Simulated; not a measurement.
# SiC (P6_3mc): Si_C (site 1), q = +2, part 2 of 2

Aim: the structure, spin and electronic states of Si_C (site 1) in SiC (P6_3mc) with charge +2. The model is a cell of 108 host atoms with 1 C taken out and 1 Si put in.

Plane-wave PAW DFT, r2SCAN; relaxation and single points of a defect supercell at fixed charge in a uniform background.

So far: Starting point; Relaxing the atoms, r2SCAN.

### Step 2. Relaxing the atoms, r2SCAN (continued)

Level of this step: plane-wave PAW DFT, r2SCAN; relaxation of all atoms of a defect supercell at fixed charge in a uniform background; PAW set soft_1.

Step by step:

```
step  energy less that of the first step (eV)  largest force component (eV/Å)
   1                                   0.0000                         10.9941
   2                                  -7.2839                          3.0081
   3                                  -9.3181                          0.4208
   4                                  -8.7999                          2.6216
   5                                  -9.3599                          0.0833
   6                                  -9.3611                          0.0296
   7                                  -9.3612                          0.0041
```

Relaxation step 4 was tried and not accepted.

The atoms that moved most (Å, from the sites as typed, ahead of the random displacement):

```
 atom      dx      dy      dz  length
 Si51   0.006   0.004   0.356   0.356
 Si89   0.236  -0.137  -0.115   0.296
 Si53  -0.221  -0.155  -0.099   0.288
Si101   0.022   0.270  -0.092   0.286
 Si85   0.028   0.011   0.069   0.075
 Si37   0.007  -0.023   0.068   0.073
 Si49  -0.010   0.007   0.069   0.070
  C93   0.039   0.023   0.053   0.070
```

The largest force component ends at 0.0041 eV/Å, within the tolerance of 0.02 eV/Å. The energy fell by 9.36 eV, counted from the randomly displaced start.

Neighbours of Si59 at the end:

```
 atom  distance (Å)
 Si53         2.169
Si101         2.174
 Si51         2.214
 Si89         2.216
  C23         3.095
  C71         3.098
  C57         3.101
  C45         3.123
  C47         3.124
  C95         3.126
  C11         3.131
  C93         3.134
 C107         3.137
 C104         3.170
  C56         3.174
  C92         3.178
```

### Step 3. Single point on the relaxed structure

Defect states can disperse in a cell of this size, so the energy is taken again at a 2×2×2 shifted mesh, on the relaxed structure. This run also reports how far each state near the gap is spread, and the spin density at the nuclei.

The sampling is now a 2×2×2 shifted mesh.

qp2_M2.point/input.yaml

```yaml
crystal:
  checkpoint: "../qp2_M2.relax.run"
  host: checkpoint
total_charge: 2
basis:
  ecutwfc: 500
  xc_grid: 2
hamiltonian:
  xc: r2scan
  pseudopotentials: { kind: paw, paw: { folder: soft_1 } }
kpoints:
  mp_grid: { grid: [2, 2, 2], shift: [0.5, 0.5, 0.5] }
magnetization:
  spin_polarized: true
  initial_magnetization: 2
  spin_locking: { lock_magnetization: hard }
scf:
  occupations: { method: fermi_dirac, width: 0.01 }
  max_iter: 100
output:
  forces: true
  eigenvalues: true
  charged_corrections:
    epsilon: [7.09, 7.09, 7.35]
    static_epsilon: [10.43, 10.43, 10.95]
    defect_position: [0.555556, 0.444444, 0.541528]
  eigenstates: { localisation: true }
  populations: true
  efg: {}
checkpoint:
  read: "../qp2_M2.relax.run"
  write: "../qp2_M2.point.run"
  compress: false
  write_wavefunctions: false
  write_every: 100000
```

Run with:

```sh
> dft run input.yaml --threads 8 --pin off --max-ram 15073MiB --backend cpu --events-out ev --progress --plain --runs-dir out
```

Numbers of over 12 decimals in the logs are rounded to 6 here.

The log of the run:

```text
[...]
crystal.checkpoint: the structure is that of <dir>, a `relax` run, at its step 7: its result, under r2scan at a charge of 2 e; 108 atoms read, 0 with a starting moment; crystal.structure_sha256 for this input is
[...]
Crystal: 108 atoms, lattice volume = 1116.095 Å³
Basis set: ecut = 500 eV, 28399 PW (Γ), exchange–correlation on 144×144×240 points (8 copies of the dense FFT grid, shifted against one another)
Bands: 324, of which v1, the nominal top of the filled ones, is band 215 counted from 1 (214 counted from 0)
Symmetry: 1 space group operations
[...]
k-points: 4 of 8 (time reversal used)
[...]
Stability of the state it starts from, as read at its close in the collinear treatment: not read, because the mixer in use, unlike msr1, does not test its closes by its own steps (another_mixer); its run was given moments
Starting moments: Σ|m| = 2 μB on 108 of 108 sites; this step starts from the density that it was given
[...]
SCF iter  13: F=-48534.147095 eV  HF=-48534.147095 eV  |F-HF|=6.91e-10  |Δ(HF+E_count)|=   2.01e-8  Δρ=5.47e-7 (↑5.01e-7 ↓5.47e-7)  dr2=9.60e-9  dr2_τ=4.47e-11  dr2_m=3.96e-10  M=2.000 μB ∫|m|=2.187 μB  ethr=1.10e-11  ⟨swp⟩=4.0  Hψ=6634  notcnv=0
SCF 1 converged in 13 iterations: F = -48534.147095 eV  dr2 = 9.60e-9
[...]
this state was not tested for a lower state beside it, because the mixer in use, unlike msr1, does not test its closes by its own steps (another_mixer; see scf.mixing.algorithm and scf.lower_state_search)
SCF converged after 13 iterations
Magnetization: 2.0000 μB (216.0000 up, 214.0000 down)
Absolute magnetization: 2.1911 μB (∫|ρ↑−ρ↓|, with the PAW one-centre terms)
[...]
Per-site moments (μB) at R_I (Å): [(5.029381854726532e-5, 0.774070), (0.00112848, 0.769357), (-0.000542227, 0.772239), [... 105 left out ...]
Free energy (F): -48534.147095 eV
[...]
Internal energy: -48534.146792 eV  (E = F + TS)
E sigma→0 (E₀):  -48534.146943 eV
Entropy (-TS):   -0.000303 eV (-0.003 meV/atom)
Fermi energy:    9.597279 (↑ 10.756577, ↓ 9.595783) eV
[...]
--- Forces (eV/Å), atoms counted from 1 ---
  atom   1  Si     0.06923315    -0.01064162     0.05926648
  atom   2  Si     0.02578983    -0.01747374    -0.04753928
  [... 20 atoms left out ...]
  atom  23  C      0.04540003    -0.09723308    -0.07578814
  [... 23 atoms left out ...]
  atom  47  C      0.08410459    -0.08424798    -0.07110435
  [... 3 atoms left out ...]
  atom  51  Si     0.10636048    -0.14398136    -0.40697550
  [... 1 atom left out ...]
  atom  53  Si    -0.35860690     0.38179490    -0.28669554
  [... 5 atoms left out ...]
  atom  59  Si     0.37381792    -0.17944107     0.36550695
  [... 11 atoms left out ...]
  atom  71  C      0.09056512     0.01546202    -0.06027041
  [... 17 atoms left out ...]
  atom  89  Si    -0.21526586     0.12951426     0.22857673
  [... 5 atoms left out ...]
  atom  95  C      0.13871564    -0.04337614    -0.06126896
  [... 5 atoms left out ...]
  atom 101  Si    -0.48160551     0.06151167    -0.35908973
  [... 5 atoms left out ...]
  atom 107  C      0.09564850    -0.15526717     0.10530493
  [... 1 atom left out ...]
  max |Σ_I F_I| component: 4.05e-2 eV/Å
--- PAW observables at the nuclei: V_zz in 10²¹ V/m², potentials from the cell's mean, atoms counted from 1 ---
  [... 44 lines on atoms farther from the defect left out ...]
  atom  23  C  V_zz =    +0.410227   η = 0.7700   by run symmetry: allowed
            electrostatic potential = -418.265788 V   contact ρ = 865.763693 e/Å³   contact ρ_s (e/Å³): all electrons +0.088933, valence +0.148144
  [... 46 lines on atoms farther from the defect left out ...]
  atom  47  C  V_zz =    +0.410339   η = 0.9293   by run symmetry: allowed
[...]
atom  51  Si V_zz =    +2.775101   η = 0.0695   by run symmetry: allowed
[...]
atom  53  Si V_zz =    +0.853012   η = 0.8429   by run symmetry: allowed
[...]
atom  59  Si V_zz =    +2.082354   η = 0.6521   by run symmetry: allowed
[...]
atom  71  C  V_zz =    +0.389460   η = 0.8553   by run symmetry: allowed
[...]
atom  89  Si V_zz =    +2.419488   η = 0.2487   by run symmetry: allowed
[...]
atom  95  C  V_zz =    +0.426096   η = 0.8555   by run symmetry: allowed
[...]
atom 101  Si V_zz =    +0.980126   η = 0.6721   by run symmetry: allowed
[...]
atom 107  C  V_zz =    +0.347557   η = 0.8040   by run symmetry: allowed
[...]
F Makov-Payne    = n/a  (the rows are of the electrons' constant alone; dft place-levels tells what screens the charge)
[...]
--- Band table (eV; the first three rows and the last of 8) ---
[...]
[... further k-points left out ...]
--- Löwdin populations: 108 sites ---
  site symbol       q [e]    m [muB]
     0     Si      2.9169    -0.0006
     1     Si      2.9184    -0.0014
  [... 20 atoms left out ...]
    22      C      4.9348     0.0793
  [... 23 atoms left out ...]
    46      C      4.9336     0.0858
  [... 3 atoms left out ...]
    50     Si      3.1061     0.0371
  [... 1 atom left out ...]
    52     Si      3.1347     0.0260
  [... 5 atoms left out ...]
    58     Si      3.9544     0.5068
  [... 11 atoms left out ...]
    70      C      4.9348     0.0810
  [... 17 atoms left out ...]
    88     Si      3.1144     0.0569
  [... 5 atoms left out ...]
    94      C      4.9335     0.0847
  [... 5 atoms left out ...]
   100     Si      3.1321     0.0312
  [... 5 atoms left out ...]
   106      C      4.9431     0.0856
  [... 1 atom left out ...]
  spilling = 0.010227 (of n_electrons = 430.000000)
```

Wall time 4.4 min (8 threads of Arm Neoverse V1, shared host); peak memory 11 GiB.

In the SCF lines HF is the Harris–Foulkes energy and dr2 the Hartree energy of the density residual, in eV; the loop may stop once dr2 is under the threshold and the program's other checks hold. Hψ counts applications of the Hamiltonian.

Under r2SCAN at a 2×2×2 shifted mesh the largest force component on this structure is 0.48 eV/Å, so it isn't at rest in these settings.

From eigenstates.tsv, first k-point; energies on the run's zero. The participation number counts the atoms that a state is spread over, of 108; bands count from 0.

```csv
spin,band,energy (eV),occupation,participation,largest share on,share
down,208,8.769,1.00,56.3,C58,0.04
down,209,8.859,1.00,65.4,C106,0.03
down,210,8.922,1.00,64.8,Si59,0.05
down,211,9.022,1.00,64.9,C43,0.04
down,212,9.114,1.00,66.3,Si59,0.05
down,213,9.205,1.00,67.8,Si59,0.05
down,214,9.650,0.00,17.4,Si59,0.19
down,215,9.741,0.00,14.7,Si59,0.20
down,216,12.194,0.00,68.0,Si51,0.04
down,217,12.350,0.00,94.8,Si75,0.02
down,218,12.589,0.00,78.8,Si64,0.02
up,210,8.822,1.00,61.0,Si59,0.04
up,211,8.962,1.00,67.8,C24,0.03
up,212,9.047,1.00,64.7,C108,0.03
up,213,9.133,1.00,65.2,Si59,0.03
up,214,9.326,1.00,23.7,Si59,0.15
up,215,9.383,1.00,37.4,Si59,0.11
up,216,12.162,0.00,66.2,Si51,0.04
up,217,12.311,0.00,88.4,Si59,0.02
up,218,12.572,0.00,77.9,Si64,0.02
up,219,12.638,0.00,85.1,Si52,0.02
up,220,12.823,0.00,92.8,Si59,0.02
```

Under r2SCAN at the first k-point of a 2×2×2 shifted mesh, the highest filled state is spin up, spread over 37 of 108 atoms, and the lowest empty one, 0.27 eV above it, is spin down, spread over 17 of 108 atoms.

Löwdin populations of the atoms near the centre, and their excess over far atoms of the same element, which can also hold differences between inequivalent host sites (the log counts sites from 0):

```csv
atom,distance from the centre (Å),electrons,excess
Si59,0.04,3.954,1.028
Si101,2.17,3.132,0.206
Si53,2.17,3.135,0.209
Si89,2.18,3.114,0.188
Si51,2.24,3.106,0.180
C95,3.10,4.934,-0.035
C47,3.11,4.934,-0.035
C71,3.12,4.935,-0.033
```

The largest moments in the atoms' spheres: Si59 0.21, C57 0.06, C107 0.05, C11 0.05, C47 0.05, C95 0.05 μB.

Isotropic hyperfine couplings from the contact spin densities (Fermi contact term with core polarisation, no dipolar part), the largest:

| atom | isotope | distance from the centre (Å) | contact spin density (e/Å³) | A (MHz) |
| --- | --- | --- | --- | --- |
| Si59 | 29Si | 0.04 | 0.585 | -38.5 |
| C47 | 13C | 3.11 | 0.0995 | 8.3 |
| C95 | 13C | 3.10 | 0.0964 | 8.0 |
| Si5 | 29Si | 4.75 | -0.120 | 7.9 |
| C71 | 13C | 3.12 | 0.0933 | 7.8 |
| C23 | 13C | 3.12 | 0.0889 | 7.4 |
| C57 | 13C | 3.14 | 0.0888 | 7.4 |
| Si53 | 29Si | 2.17 | -0.108 | 7.1 |
| Si101 | 29Si | 2.17 | -0.0961 | 6.3 |
| C92 | 13C | 3.14 | 0.0742 | 6.2 |

From the caveats of place-levels on the r2SCAN run of this state at a 2×2×2 shifted mesh, each cut to its opening words:

- charge +2 (2 μB): it parts from the run at its places by a charge that spreads by about 1.5 Å along one vector (1.4 Å or more is wide), by its potential at epsilon [7.09, 7.09, [...]
- charge +2 (2 μB): a band-filling correction moves a carrier to the host's band edge, which changes its energy by -0.211 eV
- charge +2 (2 μB): the host's ions (past the first shell or, of a walk that freed a part, those that it held) aren't shown at rest: they stand up to 0.073 Å off their sites, 1.42 [...]
- charge +2 (2 μB): flagged: stability check not made

### Step 4. Summary of results

```yaml
charge: +2
total_moment: 2.00 μB, locked in the input
energy_gained_in_the_first_finished_relaxation_of_this_state_as_set_up: 9.36 eV, from the randomly displaced start
largest_displacement_from_the_ideal_sites: 0.36 Å
neighbours_of_si59: Si 2.17, Si 2.17, Si 2.21, Si 2.22, C 3.10, C 3.10, C 3.10, C 3.12, C 3.12, C 3.13, C 3.13, C 3.13, C 3.14 Å
move_of_si59_off_its_site: 0.04 Å
highest_filled_state_at_the_first_k_point: spin up, spread over 37 of 108 atoms
lowest_empty_state_at_the_first_k_point: 0.27 eV above it, spin down, spread over 17 of 108 atoms
```

**Reading.** At charge +2 the cell relaxes by 9.36 eV from its start (a figure that depends in part on that start) in its first finished relaxation; after the last one (r2SCAN) atoms stand up to 0.36 Å from the ideal sites; at the first k-point the highest filled state is spread over 37 of 108 atoms and the lowest empty one lies 0.27 eV above it. place-levels (r2SCAN) holds charge +2 at 2 μB (lowest) and 0 μB (0.12 eV over the lowest), and puts (+2/+1) at -0.08 eV (with band filling) above the valence top, with a gap of 2.37 eV. The energy fell by 9.361 eV from the randomly displaced start; against the sites as typed, Si51 ends farthest off, by 0.36 Å. Against a neutral run at the same places, place-levels reads the difference in charge as wide (1.50 Å where it is widest against the cell, wide from 1.39 Å); the carrier so read can be that of either run. Under r2SCAN at a 2×2×2 shifted mesh, the place-levels run that reads this state adds a band-filling term of -0.21 eV, which it does where it finds carriers beyond a band edge of the host. What this leaves open: r2SCAN makes the gap too small and tends to spread out bound carriers; force components of up to 0.48 eV/Å remain in a run at the final settings.

[Logs are printed without paths, hosts, clocks, repeated set-up lines and the standing remarks that a program may print on its own settings, such as how far it seeks lower states.]

[Hosts, paths, dates, database ids (printed as entryN), source tags and the programs' standing remarks are cut or masked in the printed files.]

[A defect's name tells the site on which it was built; relaxed atoms can leave that site.]

[For some hosts the program warned that the k-mesh of the response run may be too coarse for force constants and the static dielectric constant; such warnings are not shown here.]
